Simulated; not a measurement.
## V_N (+1) in a 210-atom cell of Si3N4 (P6_3/m)

One charge state (+1) of a vacancy in Si3N4 (P6_3/m), run in a cell of 210 host atoms with 1 N taken out.

Calculated with an electronic-structure code; plane-wave PAW DFT, PBEsol and HSE06; relaxation and single points of a defect supercell at fixed charge in a uniform background.

**1. The structure**

The cell holds 209 atoms: 90 Si and 119 N. Its edges and angles: a = 13.206 Å, b = 13.206 Å, c = 14.551 Å, α = 90.0°, β = 90.0°, γ = 120.0°. It derives from Si3N4 (space group P6_3/m). Nearest the centre at fractional (0.576, 0.453, 0.550): Si142 at 1.74 Å, Si101 at 1.74 Å, Si98 at 1.74 Å, N104 at 2.78 Å, N164 at 2.82 Å, N123 at 2.82 Å, N157 at 2.82 Å, N116 at 2.82 Å. The cell carries charge +1.

Screening for the image-charge correction: ε∞ = (4.29, 4.29, 4.37), ε0 = (8.29, 8.29, 8.25), computed on the host (DFPT, PBEsol).

The cell's shortest repeat is 13.2 Å.

**2. Relaxation, PBEsol**

Each atom starts 0.04 Å or so off its site in a random direction: a symmetric start keeps its symmetry, and would miss off-centre moves and Jahn–Teller distortions. Forces are taken at one point at (¼, ¼, ¼). The cell holds 1 electron fewer than the neutral one, with a uniform background that keeps it neutral on the whole.

qp1.relax/input.yaml

```yaml
crystal:
  lattice:
    - [11.43668372, 6.60297242, 0.0]
    - [-11.43668372, 6.60297242, 0.0]
    - [0.0, 0.0, 2.91025635]
  atoms:
    - { symbol: Si, position: [0.019501, 0.806555, 0.75] }
    - { symbol: Si, position: [0.352834, 0.473222, 0.75] }
    - { symbol: Si, position: [0.686167, 0.139889, 0.75] }
    - { symbol: Si, position: [0.212945, 0.019501, 0.25] }
    - { symbol: Si, position: [0.546278, 0.686167, 0.25] }
    - { symbol: Si, position: [0.879612, 0.352834, 0.25] }
    - { symbol: Si, position: [0.139889, 0.453722, 0.25] }
    - { symbol: Si, position: [0.473222, 0.120388, 0.25] }
    - { symbol: Si, position: [0.806555, 0.787055, 0.25] }
    - { symbol: Si, position: [0.193445, 0.212945, 0.75] }
    - { symbol: Si, position: [0.526778, 0.879612, 0.75] }
    - { symbol: Si, position: [0.860111, 0.546278, 0.75] }
    - { symbol: Si, position: [0.120388, 0.647166, 0.75] }
    - { symbol: Si, position: [0.453722, 0.313833, 0.75] }
    - { symbol: Si, position: [0.787055, 0.980499, 0.75] }
    - { symbol: Si, position: [0.313833, 0.860111, 0.25] }
    - { symbol: Si, position: [0.647166, 0.526778, 0.25] }
    - { symbol: Si, position: [0.980499, 0.193445, 0.25] }
    - { symbol: "N", position: [0.0, 0.666667, 0.75] }
    - { symbol: "N", position: [0.333333, 0.333333, 0.75] }
    - { symbol: "N", position: [0.666667, 0.0, 0.75] }
    - { symbol: "N", position: [0.0, 0.333333, 0.25] }
    - { symbol: "N", position: [0.333333, 0.0, 0.25] }
    - { symbol: "N", position: [0.666667, 0.666667, 0.25] }
    - { symbol: "N", position: [0.213458, 0.456533, 0.75] }
    - { symbol: "N", position: [0.546792, 0.123199, 0.75] }
    - { symbol: "N", position: [0.880125, 0.789866, 0.75] }
    - { symbol: "N", position: [0.090259, 0.880125, 0.25] }
    - { symbol: "N", position: [0.423592, 0.546792, 0.25] }
    - { symbol: "N", position: [0.756926, 0.213458, 0.25] }
    - { symbol: "N", position: [0.123199, 0.576408, 0.25] }
    - { symbol: "N", position: [0.456533, 0.243074, 0.25] }
    - { symbol: "N", position: [0.789866, 0.909741, 0.25] }
    - { symbol: "N", position: [0.210134, 0.090259, 0.75] }
    - { symbol: "N", position: [0.543467, 0.756926, 0.75] }
    - { symbol: "N", position: [0.876801, 0.423592, 0.75] }
    - { symbol: "N", position: [0.119875, 0.210134, 0.25] }
    - { symbol: "N", position: [0.453208, 0.876801, 0.25] }
    - { symbol: "N", position: [0.786542, 0.543467, 0.25] }
    - { symbol: "N", position: [0.243074, 0.786542, 0.75] }
    - { symbol: "N", position: [0.576408, 0.453208, 0.75] }
    - { symbol: "N", position: [0.909741, 0.119875, 0.75] }
  supercell: [1, 1, 5]
  defects: [{ vacancy: 124 }]
total_charge: 1
basis:
  ecutwfc: 420
  xc_grid: 2
hamiltonian:
  xc: pbesol
  pseudopotentials: { kind: paw, paw: { folder: soft_1 }, xc_functional: pbe }
kpoints:
  mp_grid: { grid: [1, 1, 1], shift: [0.25, 0.25, 0.25] }
scf:
  occupations: { method: fixed }
  max_iter: 60
output:
  forces: true
  charged_corrections:
    epsilon: [4.29, 4.29, 4.37]
    static_epsilon: [8.29, 8.29, 8.25]
    defect_position: [0.576408, 0.453209, 0.55]
relax:
  f_tol: 0.02
  max_steps: 60
  random_displacement: { amplitude: 0.04, seed: 2440 }
checkpoint:
  write: "../qp1.relax.run"
  compress: false
  write_wavefunctions: true
  write_every: 100000
```

Run with:

```
$ dft run input.yaml --threads 32 --pin off --max-ram 84787MiB --backend cuda --events-out ev --progress --plain --runs-dir out --max-vram 78GiB
```

Numbers of over 12 decimals in the logs are rounded to 6 here.

What it wrote:

```text
[... repeated set-up lines and file paths are left out, and long positions are rounded to six places ...]
Engine: dft, aarch64-unknown-linux-gnu
Pseudopotentials: kind: paw
Pseudopotential: Si, paw, valence charge 4, recommended cutoff 420 eV (normal), soft_1/Si.paw
Pseudopotential: N, paw, valence charge 5, recommended cutoff 420 eV (normal), soft_1/N.paw
Functional definition: PBEsol
  exchange = pbesol_x
  correlation = pbesol_c
[...]
Crystal: 209 atoms, lattice volume = 2197.712 Å³
Basis set: ecut = 420 eV, 42889 PW (Γ), exchange–correlation on 180×180×200 points (8 copies of the dense FFT grid, shifted against one another)
Bands: 686, of which v1, the nominal top of the filled ones, is band 477 counted from 1 (476 counted from 0)
Symmetry: 1 space group operations
k-points: 1
Non-local potential: Si, projectors of the file, l = 0: 2, l = 1: 2, l = 2: 1
Non-local potential: N, projectors of the file, l = 0: 2, l = 1: 2, l = 2: 1
PAW form: soft (Blöchl's): semilocal exchange-correlation on the pseudo side does not see the compensation charge
PAW frozen core: Si, regenerated for the run's functional, and the local potential with it (the file was generated under x = pbe(κ = 0.804, μ = 0.219515), c = pbe(β = 0.066725))
PAW frozen core: N, regenerated for the run's functional, and the local potential with it (the file was generated under x = pbe(κ = 0.804, μ = 0.219515), c = pbe(β = 0.066725))
PAW one-centre angular grid: Si, 110 points (default); XC on 64 Gauss nodes
PAW one-centre angular grid: N, 110 points (default); XC on 64 Gauss nodes
Initial density: superposition of atomic densities (chi_scale 0.1, normalization cell, long waves kept (reshape's long-wave potential 0.16 eV rms))
Initial wavefunctions: pseudopotential atomic-orbital guess
[...]
Functional: x = pbesol(κ = 0.804, μ = 0.123457), c = pbesol(β = 0.046)
SCF iter   1: F=—  HF=-101389.464424 eV  |Δ(HF+E_count)|=         —  Δρ=1.48e-1  dr2=5.10e2  Hψ=2705
preconditioner: auto → Resta (q_TF=auto, 2.374 Å⁻¹)  ε∞=3.5  [insulator: Δε(μ)=3.870 eV  Ē_g=15.349 eV  n_scr=502 (ndim 8)  ℏωp=24.5 eV  f_vac=0.009  ε∞_Penn≈3.5]
SCF iter   2: F=—  HF=-101234.397557 eV  |Δ(HF+E_count)|=    1.55e2  Δρ=4.83e-2  dr2=2.91e1  Hψ=1537
[...]
SCF iter   9: F=-101228.051456 eV  HF=-101228.051450 eV  |Δ(HF+E_count)|=   2.04e-5  Δρ=1.85e-5  dr2=8.14e-6  Hψ=2483
SCF 1 converged in 9 iterations: F = -101228.051456 eV  dr2 = 8.14e-6
  greatest PAW one-centre occupation: 0.795 electrons in one spin orbital (limit 2), on the N atom at site 156 (counted from 0), in its partial waves of l = 0
relax step   1: F+E_penalty+E_count = -101228.05145618 eV  Δ(F+E_penalty+E_count) = +0.000e0 eV  max|allowed force component| = 2.709e0 eV/Å  Δτ_max = 0.0000 Å  (9 SCF iters, dr2 threshold 1.00e-5 eV, accepted)
[... the SCF cycles and remarks between the steps are left out from here to the last step ...]
relax step   2: F+E_penalty+E_count = -101231.45925933 eV  Δ(F+E_penalty+E_count) = -3.408e0 eV  max|allowed force component| = 1.621e0 eV/Å  Δτ_max = 0.0475 Å  (5 SCF iters, dr2 threshold 1.00e-4 eV, accepted)
relax step   3: F+E_penalty+E_count = -101233.10315117 eV  Δ(F+E_penalty+E_count) = -1.644e0 eV  max|allowed force component| = 8.712e-1 eV/Å  Δτ_max = 0.2000 Å  (6 SCF iters, dr2 threshold 1.00e-4 eV, accepted)
relax step   4: F+E_penalty+E_count = -101233.20843094 eV  Δ(F+E_penalty+E_count) = -1.053e-1 eV  max|allowed force component| = 2.728e-1 eV/Å  Δτ_max = 0.1540 Å  (5 SCF iters, dr2 threshold 1.00e-4 eV, accepted)
relax step   5: F+E_penalty+E_count = -101233.23355270 eV  Δ(F+E_penalty+E_count) = -2.512e-2 eV  max|allowed force component| = 3.985e-2 eV/Å  Δτ_max = 0.0366 Å  (5 SCF iters, dr2 threshold 7.29e-6 eV, accepted)
[...]
SCF iter   1: F=—  HF=-101233.236003 eV  |Δ(HF+E_count)|=         —  Δρ=2.65e-4  dr2=1.45e-3  Hψ=1296
[...]
SCF iter   2: F=—  HF=-101233.235601 eV  |Δ(HF+E_count)|=   4.02e-4  Δρ=1.38e-4  dr2=3.61e-4  Hψ=1108
SCF iter   3: F=—  HF=-101233.235495 eV  |Δ(HF+E_count)|=   1.06e-4  Δρ=3.45e-5  dr2=2.16e-5  Hψ=889
SCF iter   4: F=—  HF=-101233.234400 eV  |Δ(HF+E_count)|=   1.10e-3  Δρ=9.59e-6  dr2=1.66e-6  Hψ=961
SCF iter   5: F=—  HF=-101233.234400 eV  |Δ(HF+E_count)|=   8.24e-8  Δρ=2.14e-6  dr2=1.19e-7  Hψ=876
SCF iter   6: F=-101233.234400 eV  HF=-101233.234400 eV  |Δ(HF+E_count)|=   4.08e-8  Δρ=9.44e-7  dr2=2.04e-8  Hψ=1891
SCF 6 converged in 6 iterations: F = -101233.234400 eV  dr2 = 2.04e-8
relax step   6: F+E_penalty+E_count = -101233.23439984 eV  Δ(F+E_penalty+E_count) = -8.471e-4 eV  max|allowed force component| = 1.963e-2 eV/Å  Δτ_max = 0.0084 Å  (6 SCF iters, accepted)
[...]
NSCF: frozen V_eff on 1 k-points
the band table was solved once a step of the walk had ended and its energy, with any forces and stress, was formed, with the checks that follow a solve (4474 applications of the Hamiltonian). They found nothing against the state; [...]
SCF converged after 6 iterations
Free energy (F): -101233.234400 eV
Harris-Foulkes:  -101233.234400 eV  (|F-HF|=7.71e-10)
Internal energy: -101233.234400 eV  (E = F + TS)
E sigma→0 (E₀):  -101233.234400 eV
Fermi energy:    7.881780 eV
--- Per-component energies (eV) ---
  E_band       = 766.329276
  E_kinetic    = 19758.585308
  E_local      = -30459.580776  (includes V_loc(G=0)·N_el)
  E_nonlocal   = 6079.648506
  E_hartree    = 10743.156345
  E_xc         = -12215.917899
  E_vxc        = -13458.257176  (∫ρ·V_xc dr)
  E_paw        = -59532.619497  (= ΣΔE_a)
  E_vpaw       = -2640.492116  (= ΣTr[D̂ρ^β])
  E_aug_tail   = 0.106626  (compensation charges beyond the density's cutoff)
  E_ewald      = -35612.797236
  E_core_change = 6.184222  (= ΣΔE_core)
  E_smearing   = -0.000000  (= −TS)
  E_closure    = 0.000000  (closes the sum)
  E_deformation_potential = 16.228192  (in the stress; not in F)
  Σ components = -101233.234400   (vs F -101233.234400, Δ=0.00e0)
--- Forces (eV/Å), atoms counted from 1 ---
  atom   1  Si    -0.00034021    -0.00002404    -0.00239318
  atom   2  Si    -0.00088262    -0.00010546    -0.00000405
  [... 4 atoms left out ...]
  [... 203 more lines of this table ...]
  max |Σ_I F_I| component: 1.18e-4 eV/Å
--- Charged-cell corrections in eV (Makov–Payne, q = +1.000 e, ε = [8.290, 8.290, 8.250]) ---
  F (periodic)     = -101233.234400  (uncorrected; the corrections below are reported, never added to it)
  E_corr1          = +0.189456  (monopole, q²α_M/2ε̄L, of the cell on which ε is isotropic)
  F Makov-Payne    = -101233.044943  (F + E_corr1; no measured alignment; for a localised charge, not one spread in a band: unchecked)
  no potential alignment in this run, which stands beside a crystal: run the host's input off dft write-host-input, and read the two finished runs by dft place-levels (neither reads a slab, a wire or a sheet, whose cell leaves a vacuum)
--- Band table (eV) ---
  k-point 0: bands = ["-9.9136", "-9.7524", "-9.7242", "-9.6640", "-9.5100", "-9.4790", "-9.2284", "-9.2150", "-9.1956", "-9.0736", [... rest cut ...]
--- Relaxed structure (6 steps of the walk, 6 accepted, 0 SCFs on fresh bases) ---
  F+E_penalty+E_count = -101233.23439984 eV   max|allowed force component| = 1.963e-2 eV/Å
  atoms:
    - { symbol: Si, position: [0.019301, 0.806603, 0.150070] }
    - { symbol: Si, position: [0.352801, 0.473255, 0.149959] }
    [... 4 atoms left out ...]
  [... 203 more lines of this table ...]
```

It took 9.9 s on 1 × NVIDIA GB200 with 32 threads of Arm Neoverse V2, shared host; peak memory 2.4 GiB.

Step by step:

```tsv
step	energy less that of the first step (eV)	largest force component (eV/Å)
1	0.0000	2.7085
2	-3.4078	1.6210
3	-5.0517	0.8711
4	-5.1570	0.2728
5	-5.1821	0.0398
6	-5.1829	0.0196
```

The atoms that moved most (Å, from the sites as typed, ahead of the random displacement):

```tsv
atom	dx	dy	dz	length
Si98	0.006	-0.084	0.000	0.084
N116	0.019	0.046	0.008	0.051
N157	0.019	0.046	-0.008	0.050
N164	0.009	-0.042	-0.022	0.048
N123	0.009	-0.042	0.022	0.048
N118	0.009	0.035	0.000	0.036
N104	-0.006	0.030	0.000	0.031
Si86	-0.028	0.012	0.000	0.030
```

The largest force component ends at 0.0196 eV/Å, within the tolerance of 0.02 eV/Å. The energy fell by 5.18 eV, counted from the randomly displaced start.

Neighbours of the ideal centre at the end:

```tsv
atom	distance (Å)
Si101	1.726
Si142	1.727
Si98	1.824
N104	2.757
N123	2.781
N164	2.781
N116	2.782
N157	2.783
N108	2.832
N149	2.833
```

**3. Single point**

The energy is taken again at the zone centre alone, on the same structure.

The sampling is now the zone centre alone.

qp1.gamma/input.yaml

```yaml
crystal:
  checkpoint: "../qp1.relax.run"
  host: checkpoint
total_charge: 1
basis:
  ecutwfc: 420
  xc_grid: 2
hamiltonian:
  xc: pbesol
  pseudopotentials: { kind: paw, paw: { folder: soft_1 }, xc_functional: pbe }
kpoints:
  mp_grid: { grid: [1, 1, 1] }
scf:
  occupations: { method: fixed }
  max_iter: 60
output:
  forces: true
  charged_corrections:
    epsilon: [4.29, 4.29, 4.37]
    static_epsilon: [8.29, 8.29, 8.25]
    defect_position: [0.576408, 0.453209, 0.55]
  eigenvalues: true
checkpoint:
  read: "../qp1.relax.run"
  write: "../qp1.gamma.run"
  compress: false
  write_wavefunctions: false
  write_every: 100000
```

What it wrote:

```text
[...]
crystal.checkpoint: the structure is that of <dir>, a `relax` run, at its step 6: its result, under pbesol at a charge of 1 e; 209 atoms read, 0 with a starting moment; crystal.structure_sha256 for this input is
[...]
device memory: the entry about to start is reckoned to put 6.5 GiB on a device that reports 178.6 GiB free (of which the cap on the GPU budget leaves the run 78.0 GiB)
GPU FFT provider: cuFFT
GPU libraries: cuBLAS 13.8.1, cuFFT 12.4.0, cuSOLVER 12.3.2
GPU matrix products: emulated (plane waves: as basis.precision tells), large ones in fixed point in workspaces of 1.00 GiB
Crystal: 209 atoms, lattice volume = 2197.712 Å³
Basis set: ecut = 420 eV, 42889 PW (Γ), exchange–correlation on 180×180×200 points (8 copies of the dense FFT grid, shifted against one another)
Bands: 686, of which v1, the nominal top of the filled ones, is band 477 counted from 1 (476 counted from 0)
Symmetry: 1 space group operations
[...]
k-points: 1
[...]
Stability of the state it starts from, as read at its close in the unpolarized treatment: not read negative (Ritz values of 1 − χ₀K, real part plus size of imaginary part, from 1.1 to 1.6, by its mixing steps under no symmetry)
[...]
GPU buffer pool allocated for 810000 grid points (all kernels)
GPU transforms: local potential and band sums: pruned to the plane-wave sphere, on 90×90×100
[...]
iter 1 solved again at ethr=2.05e-7 eV; its pass at ethr=3.10e-3 eV (dr2=1.96e-3 eV) is discarded
[...]
SCF iter   6: F=-101233.090000 eV  HF=-101233.090000 eV  |Δ(HF+E_count)|=   1.48e-7  Δρ=6.44e-7  dr2=1.93e-8  Hψ=1913
SCF 1 converged in 6 iterations: F = -101233.090000 eV  dr2 = 1.93e-8
[...]
SCF converged after 6 iterations
Free energy (F): -101233.090000 eV
[...]
Internal energy: -101233.090000 eV  (E = F + TS)
E sigma→0 (E₀):  -101233.090000 eV
Fermi energy:    8.080798 eV
[...]
--- Forces (eV/Å), atoms counted from 1 ---
  atom   1  Si     0.00170968     0.00364976    -0.00164310
  atom   2  Si    -0.00010548     0.00195782    -0.00013104
  [... 4 atoms left out ...]
  [... 203 more lines of this table ...]
  max |Σ_I F_I| component: 6.34e-6 eV/Å
[...]
F Makov-Payne    = n/a  (the rows are of the electrons' constant alone; dft place-levels tells what screens the charge)
[...]
--- Band table (eV) ---
[...]
```

Elapsed: 2 s, on 1 × NVIDIA GB200 with 32 threads; peak memory 1.6 GiB; 4.6 s of CPU time.

In the SCF lines HF is the Harris–Foulkes energy and dr2 the Hartree energy of the density residual, in eV; the loop may stop once dr2 is under the threshold and the program's other checks hold. Hψ counts applications of the Hamiltonian.

Under PBEsol at the zone centre alone the largest force component on this structure is 0.02 eV/Å. Filled and empty levels lie 2.32 eV apart.

**4. Single point**

This run also reports how far each state near the gap is spread.

The sampling is now one point at (¼, ¼, ¼).

qp1.quarter/input.yaml, as its differences from qp1.gamma/input.yaml of step 3:

```diff
@@ -11,3 +11,3 @@
 kpoints:
-  mp_grid: { grid: [1, 1, 1] }
+  mp_grid: { grid: [1, 1, 1], shift: [0.25, 0.25, 0.25] }
 scf:
@@ -22,5 +22,6 @@
   eigenvalues: true
+  eigenstates: { localisation: true }
 checkpoint:
   read: "../qp1.relax.run"
-  write: "../qp1.gamma.run"
+  write: "../qp1.quarter.run"
   compress: false
```

What it wrote:

```text
[...]
GPU FFT provider: cuFFT
GPU libraries: cuBLAS 13.8.1, cuFFT 12.4.0, cuSOLVER 12.3.2
[...]
Crystal: 209 atoms, lattice volume = 2197.712 Å³
Basis set: ecut = 420 eV, 42889 PW (Γ), exchange–correlation on 180×180×200 points (8 copies of the dense FFT grid, shifted against one another)
Bands: 686, of which v1, the nominal top of the filled ones, is band 477 counted from 1 (476 counted from 0)
Symmetry: 1 space group operations
[...]
k-points: 1
[...]
GPU buffer pool allocated for 810000 grid points (all kernels)
[...]
SCF iter   1: F=—  HF=-101233.234400 eV  |Δ(HF+E_count)|=         —  Δρ=9.41e-7  dr2=2.03e-8  Hψ=1598
[...]
SCF iter   2: F=-101233.234400 eV  HF=-101233.234400 eV  |Δ(HF+E_count)|=   3.11e-9  Δρ=3.68e-7  dr2=4.21e-9  Hψ=1776
SCF 1 converged in 2 iterations: F = -101233.234400 eV  dr2 = 4.21e-9
[...]
SCF converged after 2 iterations
Free energy (F): -101233.234400 eV
[...]
Internal energy: -101233.234400 eV  (E = F + TS)
E sigma→0 (E₀):  -101233.234400 eV
Fermi energy:    7.881780 eV
[...]
--- Forces (eV/Å), atoms counted from 1 ---
  atom   1  Si    -0.00033918    -0.00002565    -0.00239316
  atom   2  Si    -0.00088227    -0.00010714    -0.00000594
  [... 4 atoms left out ...]
  [... 203 more lines of this table ...]
  max |Σ_I F_I| component: 8.85e-5 eV/Å
[...]
--- Band table (eV) ---
[...]
```

Wall time 3 s (1 × NVIDIA GB200 with 32 threads); peak memory 2 GiB; 31 s of CPU time.

From eigenstates.tsv, first k-point; energies on the run's zero. The participation number counts the atoms that a state is spread over, of 209; bands count from 0.

```tsv
spin	band	energy (eV)	occupation	participation	largest share on	share
both	471	7.683	2.00	67.4	N64	0.04
both	472	7.752	2.00	52.6	N187	0.06
both	473	7.794	2.00	81.7	N107	0.04
both	474	7.827	2.00	35.8	N188	0.05
both	475	7.864	2.00	112.5	N147	0.02
both	476	7.882	2.00	53.1	N22	0.05
both	477	10.370	0.00	7.0	Si101	0.25
both	478	10.445	0.00	7.1	Si98	0.31
both	479	12.234	0.00	24.8	Si98	0.12
both	480	12.625	0.00	181.3	Si86	0.01
both	481	12.632	0.00	183.4	Si44	0.01
```

Under PBEsol at one point at (¼, ¼, ¼), the highest filled state is spread over 53 of 209 atoms, and the lowest empty one, 2.49 eV above it, is spread over 7 of 209 atoms.

**5. Single point on the relaxed structure**

Defect states can disperse in a cell of this size, so the energy is taken again at a 2×2×2 shifted mesh, on the relaxed structure.

The sampling is now a 2×2×2 shifted mesh.

qp1.mesh/input.yaml, as its differences from qp1.quarter/input.yaml of step 4:

```diff
@@ -11,3 +11,3 @@
 kpoints:
-  mp_grid: { grid: [1, 1, 1], shift: [0.25, 0.25, 0.25] }
+  mp_grid: { grid: [2, 2, 2], shift: [0.5, 0.5, 0.5] }
 scf:
@@ -22,6 +22,5 @@
   eigenvalues: true
-  eigenstates: { localisation: true }
 checkpoint:
   read: "../qp1.relax.run"
-  write: "../qp1.quarter.run"
+  write: "../qp1.mesh.run"
   compress: false
```

What it wrote:

```text
[...]
GPU FFT provider: cuFFT
GPU libraries: cuBLAS 13.8.1, cuFFT 12.4.0, cuSOLVER 12.3.2
[...]
Crystal: 209 atoms, lattice volume = 2197.712 Å³
Basis set: ecut = 420 eV, 42889 PW (Γ), exchange–correlation on 180×180×200 points (8 copies of the dense FFT grid, shifted against one another)
Bands: 686, of which v1, the nominal top of the filled ones, is band 477 counted from 1 (476 counted from 0)
Symmetry: 1 space group operations
[...]
k-points: 4 of 8 (time reversal used)
[...]
GPU buffer pool allocated for 810000 grid points (all kernels)
[...]
SCF iter   4: F=-101233.237797 eV  HF=-101233.237797 eV  |Δ(HF+E_count)|=   2.82e-8  Δρ=1.08e-6  dr2=3.85e-8  Hψ=19730
SCF 1 converged in 4 iterations: F = -101233.237797 eV  dr2 = 3.85e-8
[...]
SCF converged after 4 iterations
Free energy (F): -101233.237797 eV
[...]
Internal energy: -101233.237797 eV  (E = F + TS)
E sigma→0 (E₀):  -101233.237797 eV
Fermi energy:    7.999053 eV
[...]
--- Forces (eV/Å), atoms counted from 1 ---
  atom   1  Si     0.00066463    -0.00058144    -0.00226126
  atom   2  Si     0.00010236    -0.00097833    -0.00016328
  [... 4 atoms left out ...]
  [... 203 more lines of this table ...]
  max |Σ_I F_I| component: 2.45e-5 eV/Å
[...]
--- Band table (eV) ---
[...]
```

Wall time 4.4 s (1 × NVIDIA GB200 with 32 threads); peak memory 1.7 GiB.

Under PBEsol at a 2×2×2 shifted mesh the largest force component on this structure is 0.02 eV/Å. Filled and empty levels lie 2.37 eV apart.

(Part 1 of 2 ends here.)

[Logs are printed without paths, hosts, clocks, repeated set-up lines and the standing remarks that a program may print on its own settings, such as how far it seeks lower states.]

[Hosts, paths, dates, database ids (printed as entryN), source tags and the programs' standing remarks are cut or masked in the printed files.]

[A defect's name tells the site on which it was built; relaxed atoms can leave that site.]

[For some hosts the program warned that the k-mesh of the response run may be too coarse for force constants and the static dielectric constant; such warnings are not shown here.]
